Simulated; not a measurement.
# Screening in FeS2 (Marcasite), part 2 of 2

Aim: the electronic dielectric constant of FeS2 (Marcasite) by perturbation theory, a sum over states and the RPA step of G0W0.

Linear response on PBE, plane waves, PAW. Known limits of the many-body steps: not at the basis limit; no spin polarisation; d states lean on the start; coarse k mesh.

So far. Step 2 (Response to a homogeneous field): One over ε∞ averages 0.05, well under the quarter of exact exchange in PBE0, which by this rule of thumb may open the gap too far. Step 3 (Independent-particle spectrum): The sum gives ε∞ = 22.25, 20.54 and 19.01 without local fields.

In doubt: one-shot GW on d or f shells is unsure (step 4), so the values of those runs are not to be relied on.

## (3) Independent-particle spectrum (continued)

Level of this step: independent-particle optics on PBE, plane waves, PAW.

The ε₂ has structure finer than the step of the table below, so its rows give means over 0.5 eV, whole bins alone (the curve runs from 0 to 25 eV). Peaks (eV: height): xx 2.50: 27.9; yy 2.50: 32.0; zz 2.30: 25.4, 3.90: 17.8, 9.80: 7.50.

Independent particles, no local fields, Gaussian width 0.2 eV. The ε₂ by photon energy; means over each step:

| photon energy (eV) | xx | yy | zz |
| --- | --- | --- | --- |
| 0.5 | 0.0116 | 0.00334 | 0.00583 |
| 1.0 | 4.75 | 1.61 | 2.86 |
| 1.5 | 13.8 | 7.71 | 9.93 |
| 2.0 | 17.3 | 20.8 | 17.8 |
| 2.5 | 25.8 | 30.3 | 21.8 |
| 3.0 | 23.1 | 22.5 | 18.7 |
| 3.5 | 18.1 | 16.6 | 15.2 |
| 4.0 | 14.6 | 13.6 | 16.2 |
| 4.5 | 10.6 | 11.0 | 8.72 |
| 5.0 | 9.55 | 10.2 | 6.69 |
| 5.5 | 11.3 | 9.26 | 6.98 |
| 6.0 | 9.43 | 7.54 | 6.44 |
| 6.5 | 8.95 | 6.26 | 5.70 |
| 7.0 | 7.51 | 5.17 | 4.94 |
| 7.5 | 6.26 | 4.73 | 5.71 |
| 8.0 | 5.78 | 4.42 | 4.91 |
| 8.5 | 6.07 | 4.92 | 3.82 |
| 9.0 | 6.04 | 7.42 | 4.26 |
| 9.5 | 5.88 | 7.00 | 6.19 |
| 10.0 | 5.19 | 7.68 | 7.37 |
| 10.5 | 4.59 | 6.57 | 6.48 |
| 11.0 | 4.63 | 4.87 | 5.26 |
| 11.5 | 3.75 | 3.50 | 4.74 |
| 12.0 | 2.96 | 2.76 | 4.79 |
| 12.5 | 2.58 | 2.76 | 4.16 |
| 13.0 | 2.42 | 2.84 | 3.74 |
| 13.5 | 2.12 | 2.43 | 3.49 |
| 14.0 | 1.79 | 2.15 | 2.83 |
| 14.5 | 1.51 | 1.95 | 2.30 |
| 15.0 | 1.30 | 1.69 | 1.93 |
| 15.5 | 1.18 | 1.42 | 1.63 |
| 16.0 | 1.07 | 1.16 | 1.34 |
| 16.5 | 0.927 | 0.964 | 1.15 |
| 17.0 | 0.785 | 0.846 | 1.01 |
| 17.5 | 0.665 | 0.741 | 0.896 |
| 18.0 | 0.626 | 0.679 | 0.749 |
| 18.5 | 0.601 | 0.550 | 0.649 |
| 19.0 | 0.571 | 0.473 | 0.530 |
| 19.5 | 0.488 | 0.447 | 0.456 |
| 20.0 | 0.436 | 0.417 | 0.396 |
| 20.5 | 0.398 | 0.394 | 0.367 |
| 21.0 | 0.400 | 0.357 | 0.347 |
| 21.5 | 0.385 | 0.327 | 0.324 |
| 22.0 | 0.362 | 0.305 | 0.272 |
| 22.5 | 0.334 | 0.293 | 0.242 |
| 23.0 | 0.295 | 0.291 | 0.224 |
| 23.5 | 0.283 | 0.268 | 0.231 |
| 24.0 | 0.268 | 0.238 | 0.234 |
| 24.5 | 0.235 | 0.210 | 0.208 |

Independent particles, no local fields, Gaussian width 0.2 eV. The loss function by photon energy; read off at these points:

| photon energy (eV) | xx | yy | zz |
| --- | --- | --- | --- |
| 0.0 | 0 | 0 | 0 |
| 1.0 | 0.00312 | 0.00144 | 0.00267 |
| 2.0 | 0.0208 | 0.0154 | 0.0188 |
| 3.0 | 0.0392 | 0.0456 | 0.0472 |
| 4.0 | 0.0686 | 0.0738 | 0.0568 |
| 5.0 | 0.103 | 0.0981 | 0.148 |
| 6.0 | 0.106 | 0.128 | 0.157 |
| 7.0 | 0.127 | 0.194 | 0.203 |
| 8.0 | 0.172 | 0.219 | 0.206 |
| 9.0 | 0.159 | 0.121 | 0.179 |
| 10.0 | 0.164 | 0.125 | 0.134 |
| 11.0 | 0.177 | 0.138 | 0.177 |
| 12.0 | 0.198 | 0.209 | 0.188 |
| 13.0 | 0.242 | 0.239 | 0.213 |
| 14.0 | 0.260 | 0.264 | 0.205 |
| 15.0 | 0.321 | 0.286 | 0.248 |
| 16.0 | 0.395 | 0.319 | 0.285 |
| 17.0 | 0.460 | 0.408 | 0.365 |
| 18.0 | 0.679 | 0.530 | 0.425 |
| 19.0 | 0.874 | 0.703 | 0.531 |
| 20.0 | 1.20 | 1.08 | 0.790 |
| 21.0 | 1.82 | 1.53 | 1.26 |
| 22.0 | 2.31 | 2.40 | 1.86 |
| 23.0 | 3.26 | 3.19 | 3.78 |
| 24.0 | 3.70 | 4.22 | 4.22 |
| 24.4 | 4.04 | 4.58 | 4.65 |
| 24.5 | 4.06 | 4.56 | 4.74 |
| 24.6 | 4.04 | 4.49 | 4.76 |
| 25.0 | 3.79 | 4.06 | 4.59 |

## (4) RPA screening from the G0W0 run

Now the one-shot GW correction: screening in the RPA, then the self-energy of the levels asked for.

This step: G0W0 on PBE, plane waves, PAW.

Input file input.yaml:

```yaml
crystal:
  lattice:
    - [4.4446, 0.0, 0.0]
    - [0.0, 5.4246, 0.0]
    - [0.0, 0.0, 3.3864]
  atoms:
    - { symbol: Fe, position: [0.0, 0.0, 0.0] }
    - { symbol: Fe, position: [0.5, 0.5, 0.5] }
    - { symbol: S, position: [0.2004, 0.3787, 0.0] }
    - { symbol: S, position: [0.7996, 0.6213, 0.0] }
    - { symbol: S, position: [0.7004, 0.1213, 0.5] }
    - { symbol: S, position: [0.2996, 0.8787, 0.5] }
kpoints:
  mp_grid: { grid: [4, 4, 4] }
hamiltonian:
  xc: pbe
scf:
  occupations: { method: fixed }
gw:
  n_empty_bands: 524
  ecut_chi: 200.0
  qp_bands: [v2, c2]
  qp_kpoints: band_edges
  screening: { model: contour_deformation }
```

Command:

```console
> dft run input.yaml --threads 3 --pin off --max-ram 92160MiB --backend cuda --events-out ev --progress --plain --runs-dir out --devices 1 --max-vram 13GiB
```

Numbers of over 12 decimals in the logs are rounded to 6 here.

The log of the run:

```text
GPUs: using 1 of 1 available (devices: 1).
[...]
GPU FFT provider: cuFFT
GPU libraries: cuBLAS 13.8.2, cuFFT 12.4.0, cuSOLVER 12.3.4
Crystal: 6 atoms, lattice volume = 81.647 Å³
Basis set: ecut = 420 eV, 1607 PW (Γ)
Bands: 34, of which v1, the nominal top of the filled ones, is band 28 counted from 1 (27 counted from 0)
Symmetry: 8 space group operations
[...]
k-points: 27 of 64
[...]
1    30     14.1635   -21.7924    -4.5751   -26.9086  0.6727    14.7151    14.7047  root
[...]
26    27     12.1639   -36.1849     6.6101   -30.1514  0.6253    12.7282    12.7405  root
    26    28     12.1639   -36.1849     6.6101   -30.1514  0.6253    12.7282    12.7405  root
    26    29     14.1780   -15.4124    -3.9022   -19.5476  0.7215    14.4122    14.4110  root
    26    30     14.1780   -15.4124    -3.9022   -19.5476  0.7215    14.4122    14.4110  root
[key lines of the parts left out:]
SCF converged after 8 iterations
Free energy (F): -12572.389823 eV
Fermi energy:    12.475296 eV
```

It took 70 s on 1 × NVIDIA H100 80GB HBM3 (shared by 6 runs) with 3 threads of AMD EPYC 7R13 (Zen 3), shared host; peak memory 2.7 GiB; 49 s of CPU time.

Numbers from this step:

| Item | Value |
| --- | --- |
| bands summed | 552 |
| RPA ε∞ on this mesh (eigenvalues) | 18.69, 19.69, 20.84 |
| plane waves in the screening matrix | 517 |
| G0W0 gap on the mesh | 0.7868 eV |
| k of the valence top | 0.25, 0, 0.25 |
| k of the conduction bottom | 0, 0, 0 |
| starting gap on the mesh | 0.8874 eV |
| least direct G0W0 gap on the computed points | 1.164 eV |

The gap on the mesh goes from 0.89 eV to 0.79 eV, a correction of −0.10 eV, though a band edge has moved to another state.

Mean over the mesh in bins of 0.25 1/Å. Static inverse dielectric function, diagonal against length of q+G:

| length of q+G (Å⁻¹) | static inverse dielectric function, diagonal |
| --- | --- |
| 0.32 | 0.0713 |
| 0.53 | 0.109 |
| 1.01 | 0.223 |
| 1.25 | 0.292 |
| 1.50 | 0.363 |
| 2.01 | 0.498 |
| 2.26 | 0.560 |
| 2.51 | 0.615 |
| 3.00 | 0.706 |
| 3.26 | 0.745 |
| 3.50 | 0.778 |
| 4.00 | 0.833 |
| 4.26 | 0.857 |
| 4.50 | 0.877 |
| 5.00 | 0.912 |
| 5.25 | 0.926 |
| 5.50 | 0.938 |
| 6.00 | 0.955 |
| 6.25 | 0.962 |
| 6.50 | 0.968 |
| 7.01 | 0.977 |
| 7.18 | 0.980 |

## (5) The values together

Times are wall times on 1 × NVIDIA H100 80GB HBM3 (shared by 6 runs) with 3 threads of AMD EPYC 7R13 (Zen 3), shared host. The host was busy with other work, so they are no guide to cost.

| method | mesh | ε∞, low | middle | high | mean | time |
| --- | --- | --- | --- | --- | --- | --- |
| perturbation theory (local fields and xc kernel) | 6×4×6 (response on 480 points) | 18.59 | 20.06 | 21.66 | 20.10 | 43 s |
| sum over states (no local fields) | 6×4×8 | 19.01 | 20.54 | 22.25 | 20.60 | 47 s |
| RPA with local fields, on the GW mesh | 4×4×4 | 18.69 | 19.69 | 20.84 | 19.74 | 70 s |

## (6) Summary of results

| Property | Result |
| --- | --- |
| perturbation theory (local fields and xc kernel) | 18.59, 20.06, 21.66 |
| sum over states (no local fields) | 19.01, 20.54, 22.25 |
| RPA with local fields, on the GW mesh | 18.69, 19.69, 20.84 |

Mean Born effective charge: Fe1 -4.16, S3 2.08 e. The ε₂ (xx) has its highest peak at 2.5 eV. The loss function (xx) has its highest peak at 24.5 eV. The sum without local fields gives 20.60 in the mean against 20.10 by perturbation theory; local fields lower ε∞ and the xc kernel gives part of it back, though the sum also carries the error of its own mesh. The RPA values on the 4×4×4 mesh average 0.98 times those of perturbation theory (means 19.74 and 20.10, which can hide unlike anisotropies). Without the xc kernel RPA should lie a little lower, and the mean does, by little. PBE usually puts the gap too low, which tends to raise ε∞. Ions are clamped, so the lattice part of the static constant is not in these numbers.

[Paths, hosts, dates, memory and timing lines, banners, echoed tables and standing remarks are left out of the program output.]

[Logs are printed without paths, hosts, clocks, repeated set-up lines and the standing remarks that a program may print on its own settings, such as how far it seeks lower states.]

[Runs of the session that timed out or met a known fault of the program may be left out.]

[Cells called generated may have been cut or substituted from an entry of the Crystallography Open Database or the Materials Project.]

[Hosts, paths, dates, database ids (printed as entryN), source tags and the programs' standing remarks are cut or masked in the printed files.]
